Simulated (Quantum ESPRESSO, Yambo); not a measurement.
# Quasiparticle gap of Mg2Ge (Fm-3m) in Yambo, part 3 of 3

Aim: the G0W0 gap of Mg2Ge (Fm-3m) on PBE, step by step.

Quantum ESPRESSO 7.5 and Yambo 5.3.0; PBE and many-body steps on it, plane waves. Known limits of the many-body steps: not at the basis limit; exchange with frozen shells missing; no spin-orbit coupling; coarse k mesh.

So far. Step 3 (Bands along the symmetry lines): The gap is 0.132 eV, as in the run before at this level. Step 4 (Empty states on the mesh, 4×4×4 mesh, 47 bands): On this mesh the gap is 0.132 eV.

The database entry behind the starting cell differs from later determinations by our own check (0.1 to 0.3 % short, probably kX units), so it need not match the best structure at ambient conditions.

## 6. Screening and self-energy, 4×4×4 mesh, 47 bands, screening to 68 eV

Now the one-shot GW correction: screening in the RPA, then the self-energy of the levels asked for.

This step: G0W0 on PBE, plane waves, norm-conserving pseudopotentials.

Contents of gw1.in:

```
HF_and_locXC
gw0
dyson
ppa
em1d
rim_cut
RandQpts= 1000000
RandGvec= 1 RL
EXXRLvcs= 76 Ry
VXCRLvcs= 304 Ry
Chimod= "HARTREE"
% BndsRnXp
 1 | 47 |
%
NGsBlkXp= 5 Ry
% LongDrXp
 1 | 1 | 1 |
%
% GbndRnge
 1 | 47 |
%
DysSolver= "n"
ExtendOut
PPAPntXp= 27.21138 eV
% QPkrange
 1 | 8 | 14 | 22 |
%
```

Command:

```
$ OMP_NUM_THREADS=1 mpirun -n 4 yambo -F gw1.in -J gw1 -C gw1 > gw1.log
```

The log of the run:

```text
 Yambo, version 5.3.0

 [02] CORE Variables Setup
 =========================

  [... cell, symmetries and grids as in the set-up ...]

  [02.05] Energies & Occupations
  ==============================

  [X] === General ===
  [X] Electronic Temperature                        :  0.000000  0.000000 [eV K]
  [X] Bosonic    Temperature                        :  0.000000  0.000000 [eV K]
  [X] Finite Temperature mode                       : no
  [X] El. density                                   :  0.52419E+24 [cm-3]
  [X] Fermi Level                                   :  7.252643 [eV]

  [X] === Gaps and Widths ===
  [X] Conduction Band Min                           :  0.131851 [eV]
  [X] Valence Band Max                              :  0.000000 [eV]
  [X] Filled Bands                                  :  17
  [X] Empty Bands                                   :   18   47
  [X] Direct Gap                                    :  1.041697 [eV]
  [X] Direct Gap localized at k                     :  1
  [X] Indirect Gap                                  :  0.131851 [eV]
  [X] Indirect Gap between kpts                     :   1   7
  [X] Last valence band width                       :  2.718663 [eV]
  [X] 1st conduction band width                     :  2.647156 [eV]

 [03] Transferred momenta grid and indexing
 ==========================================

 IBZ Q-points                                      :   8
 BZ  Q-points                                      :   64

 K/Q-points units:
 rlu = crystal or reduced units; cc = cartesian coordinates; iku = interal k-units

 Q [1]          [rlu]:  0.000000  0.000000  0.000000
 Q [2]          [rlu]: -0.35706E-16 -0.79505E-17  0.25000
 Q [3]          [rlu]:  0.15901E-16  0.15901E-16 -0.50000
 Q [4]          [rlu]: -0.10433E-16  0.25000      0.25000
 Q [5]          [rlu]: -0.12489E-16  0.25000      0.50000
 Q [6]          [rlu]:  0.13632E-16  0.25000     -0.25000
 Q [7]          [rlu]:  0.20865E-16 -0.50000     -0.50000
 Q [8]          [rlu]:  0.250000 -0.500000 -0.250000

 [04] Coloumb potential Random Integration (RIM)
 ===============================================

  [04.01] RIM initialization
  ==========================

  * Diagonal components only detected *

  8 x (sBL volume)        :  0.070837 [a.u.]
  sBZ random points       :  1000000
  Points outside the sBZ  :   7968281
  RL volume               :  0.566695 [a.u.]
  Integrated volume       :  0.568951 [a.u.]

  [04.02] RIM integrals
  =====================

  Gamma point sphere radius             :  0.075053 [a.u.]
  Points outside the sphere             :   800476
  [Int_sBZ(q=0) 1/q^2]*(Vol_sBZ)^(-1/3) =:  7.776341
                                 should be <:  7.795600

  Summary of Coulomb integrals for non-metallic bands |Q|[au] RIM/Bare

  Q [1] 0.100000E-4 0.997530 * Q [2] 0.225734 1.069186
  Q [4] 0.260655 1.068537 * Q [6] 0.368622 1.029949
  Q [5] 0.432248 1.023412 * Q [3] 0.451468 1.020404
  Q [7] 0.521311 1.016961 * Q [8] 0.582843 1.014075

 [05] Dipoles
 ============

  [05.01] Setup: observables and procedures
  =========================================

 [06] Dynamic Dielectric Matrix (PPA)
 ====================================

 [WR./gw1//ndb.pp]---------------------------------------------------------------
  Brillouin Zone Q/K grids (IBZ/BZ)                :    8   64    8   64
  RL vectors                                       :   5961 [WF]
  Coulomb cutoff potential                         : none
  Electronic Temperature                           :  0.000000 [K]
  Bosonic    Temperature                           :  0.000000 [K]
  PPA    diel. fun.  energies                      : Perdew, Burke & Ernzerhof(X)+Perdew, Burke & Ernzerhof(C)
  wavefunctions                                    : Perdew, Burke & Ernzerhof(X)+Perdew, Burke & Ernzerhof(C)
  Global Gauge                                     : length
  X matrix size                                    :   89
  X band range                                     :    1   47
  X e/h energy range                               : -1.000000 -1.000000 [eV]
  X Time ordering                                  : R
  X Hxc Kernel                                     : HARTREE
  X Drude frequency                                :  0.000000  0.000000
  X poles                                          :  100.0000 [o/o]
  RL vectors in the sum                            :   5961
  [r,Vnl] included                                 : yes
  Field direction                                  :  0.577350E-5  0.577350E-5  0.577350E-5
  BZ energy Double Grid                            : no
  BZ energy DbGd points                            : 0
  BZ Q point size factor                           : -1.000000
  X Optical Averaged directions                    : none

 [07] Local Exchange-Correlation + Non-Local Fock
 ================================================

 [VXC] Plane waves :   39189
 [EXS] Plane waves :   4957

 QP @ state[ 1 ] K range:   1   8
 QP @ state[ 1 ] b range:  14  22

 [xc] Functional : Perdew, Burke & Ernzerhof(X)+Perdew, Burke & Ernzerhof(C)
 [xc] LIBXC used to calculate xc functional
  PP Number of Atomic Species                      :  2
  NLCC RL compoments                               :   39189
  PP Number of Atomic Species                      :  2
  NLCC RL compoments                               :   39189

 [xc] E_xc :  -25.80075 [Ha]
      E_xc :  -51.60151 [Ry]

  Local XC kind (lXC) : Perdew, Burke & Ernzerhof(X)+Perdew, Burke & Ernzerhof(C)
  Non-Local XC kind (nlXC) : Hartree-Fock

  Corrections @ K [1] :  [eV]
 <14|nlXC|14> = -17.46520 -0.17389E-16 <14|lXC|14> = -11.16766 -0.48698E-20
 <15|nlXC|15> = -12.69663 -0.43188E-17 <15|lXC|15> = -10.91722 -0.18881E-15
 <16|nlXC|16> = -12.69644 -0.64424E-17 <16|lXC|16> = -10.91715 -0.89760E-20
 <17|nlXC|17> = -12.69626  0.81767E-17 <17|lXC|17> = -10.91712 -0.56128E-20
 <18|nlXC|18> = -7.348225 -0.48981E-18 <18|lXC|18> = -10.91969 -0.20544E-19
 <19|nlXC|19> = -5.442138 -0.24111E-17 <19|lXC|19> = -9.674429 -0.37762E-15
 <20|nlXC|20> = -5.442250 -0.10286E-17 <20|lXC|20> = -9.674439 -0.63930E-20
 <21|nlXC|21> = -5.441776  0.13516E-17 <21|lXC|21> = -9.674258 -0.47217E-16
 <22|nlXC|22> = -3.742410  0.12738E-17 <22|lXC|22> = -8.746127 -0.94408E-16

  Corrections @ K [2] :  [eV]
 <14|nlXC|14> = -17.50376  0.33493E-17 <14|lXC|14> = -11.42816 -0.11981E-19
[...]
Corrections @ K [3] :  [eV]
[...]
Corrections @ K [4] :  [eV]
[...]
Corrections @ K [5] :  [eV]
[...]
[... 2 further k-points ...]
  Corrections @ K [8] :  [eV]
[...]
<18|nlXC|18> = -5.399863 -0.30678E-17 <18|lXC|18> = -8.864314  0.94427E-16
 <19|nlXC|19> = -4.656689  0.12597E-17 <19|lXC|19> = -9.248320 -0.82599E-16
 <20|nlXC|20> = -5.610903 -0.24631E-17 <20|lXC|20> = -10.06281  0.82606E-16
 <21|nlXC|21> = -5.610799  0.19130E-18 <21|lXC|21> = -10.06280 -0.38317E-16
 <22|nlXC|22> = -4.647043  0.11683E-17 <22|lXC|22> = -9.971330 -0.59007E-16

  [07.01] Hartree-Fock occupations report
  =======================================

  [Hartree-Fock] === General ===
  [Hartree-Fock] Electronic Temperature             :  0.000000  0.000000 [eV K]
  [Hartree-Fock] Bosonic    Temperature             :  0.000000  0.000000 [eV K]
  [Hartree-Fock] Finite Temperature mode            : no
  [Hartree-Fock] El. density                        :  0.52419E+24 [cm-3]
  [Hartree-Fock] Fermi Level                        :  7.252643 [eV]

  [Hartree-Fock] === Gaps and Widths ===
  [Hartree-Fock] Conduction Band Min                :  3.418216 [eV]
  [Hartree-Fock] Valence Band Max                   : -1.779132 [eV]
  [Hartree-Fock] Filled Bands                       :  17
  [Hartree-Fock] Empty Bands                        :   18   47
  [Hartree-Fock] Direct Gap                         :  6.392294 [eV]
  [Hartree-Fock] Direct Gap localized at k          :  1
  [Hartree-Fock] Indirect Gap                       :  5.197348 [eV]
  [Hartree-Fock] Indirect Gap between kpts          :   1   7
  [Hartree-Fock] Last valence band width            :  3.161641 [eV]
  [Hartree-Fock] 1st conduction band width          :  2.825242 [eV]

 [08] Dyson equation: Newton solver
 ==================================

  [08.01] G0W0 (W PPA)
  ====================

  [  GW  ] Bands range     :    1   47
  [GW/PPA] G damping       :  0.100000 [eV]

  QP @ state[ 1 ] K range:   1   8
  QP @ state[ 1 ] b range:  14  22

   Sc/G bands                                       :    1   47
   Sc/G damping                                     :  0.100000 ev
   Sc bands terminator                              : no
   Sx RL components                                 :   4957

   QP @ state[ 1 ] K range                          :   1   8
   QP @ state[ 1 ] b range                          :  14  22
   GF energies kind                                 : Perdew, Burke & Ernzerhof(X)+Perdew, Burke & Ernzerhof(C)
   GF WF`s kind                                     : Perdew, Burke & Ernzerhof(X)+Perdew, Burke & Ernzerhof(C)
   Xs energies kind                                 : Perdew, Burke & Ernzerhof(X)+Perdew, Burke & Ernzerhof(C)
   Xs WF`s kind                                     : Perdew, Burke & Ernzerhof(X)+Perdew, Burke & Ernzerhof(C)

 [11] Game Over & Game summary
```

This step gave:

```yaml
g0w0_gap_on_the_mesh: 0.6519 eV
starting_gap_on_the_mesh: 0.1319 eV
k_of_the_valence_top: 0, 0, 0
k_of_the_conduction_bottom: 0, -0.5, -0.5
least_direct_g0w0_gap_on_the_computed_points: 1.726 eV
z_at_the_valence_top: 0.7780
z_at_the_conduction_bottom: 0.7881
```

The gap on the mesh goes from 0.13 eV to 0.65 eV, a correction of +0.52 eV.

Limits: finite bands, cutoff and mesh; exchange with frozen shells missing; no spin-orbit coupling; coarse k mesh. v1 is the top filled band, c1 the lowest empty one. Levels before and after the correction, in eV, zero at the valence-band top of each column:

|  | conduction bottom | valence top |
| --- | --- | --- |
| Kohn-Sham | 0.13 | 0.00 |
| G0W0 | 0.65 | 0.00 |

|  | level | energy (eV) |
| --- | --- | --- |
| Kohn-Sham | Γ v3-v1 | 0.000 |
| Kohn-Sham | Γ c1 | 1.042 |
| Kohn-Sham | Γ c2-c3 | 2.808 |
| Kohn-Sham | (0 -0.5 -0.5) v3 | -4.550 |
| Kohn-Sham | (0 -0.5 -0.5) v2-v1 | -2.022 |
| Kohn-Sham | (0 -0.5 -0.5) c1 | 0.132 |
| Kohn-Sham | (0 -0.5 -0.5) c2 | 0.539 |
| Kohn-Sham | (0 -0.5 -0.5) c3 | 7.925 |
| G0W0 | Γ v3-v1 | 0.000 |
| G0W0 | Γ c1 | 1.726 |
| G0W0 | Γ c2-c3 | 3.712 |
| G0W0 | (0 -0.5 -0.5) v3 | -4.648 |
| G0W0 | (0 -0.5 -0.5) v2-v1 | -2.060 |
| G0W0 | (0 -0.5 -0.5) c1 | 0.652 |
| G0W0 | (0 -0.5 -0.5) c2 | 1.306 |
| G0W0 | (0 -0.5 -0.5) c3 | 8.478 |

## 7. Where the time went

Times are wall times on the hardware named with each run, good to a factor of about two.

| step | time | memory (GiB) |
| --- | --- | --- |
| ground state | 8.4 s | 0.3 |
| bands along the symmetry lines | 6.3 s | 0.24 |
| empty states on the mesh | 3.5 s | 0.26 |

## 8. What came out

| Property | Result |
| --- | --- |
| PBE gap | 0.13 eV, indirect |
| G0W0 gap on the mesh | 0.65 eV |
| GW settings | 4×4×4 mesh, 47 bands, screening to 68 eV, Godby-Needs plasmon pole |
| known limits | not at the basis limit; exchange with frozen shells missing; no spin-orbit coupling; coarse k mesh |

G0W0 moves the gap on the mesh from 0.13 eV to 0.65 eV (+0.52 eV), with Z of 0.78 and 0.79 at the edges. The dearest step here is «screening and self-energy». Bands and cutoff are finite, so the gap is not at the basis limit. The miss can reach some tenths of an eV and take either sign; the mesh is an error of its own. The 4×4×4 mesh is coarse for this cell, which bears on the long-range parts of exchange and screening. The norm-conserving file of at least one element keeps a d shell over frozen s and p shells of the same row. Exchange with those shells is missing from the self-energy, an error of 0.3 to 0.9 eV in cases checked, whose sign depends on which edge lies on those atoms. The many-body steps are scalar-relativistic: spin-orbit coupling is not in them.

[Paths, hosts, dates, memory and timing lines, banners, echoed tables and standing remarks are left out of the program output.]

[Logs are printed without paths, hosts, clocks, repeated set-up lines and the standing remarks that a program may print on its own settings, such as how far it seeks lower states.]

[Runs of the session that timed out or met a known fault of the program may be left out.]

[Hosts, paths, dates, database ids (printed as entryN), source tags and the programs' standing remarks are cut or masked in the printed files.]
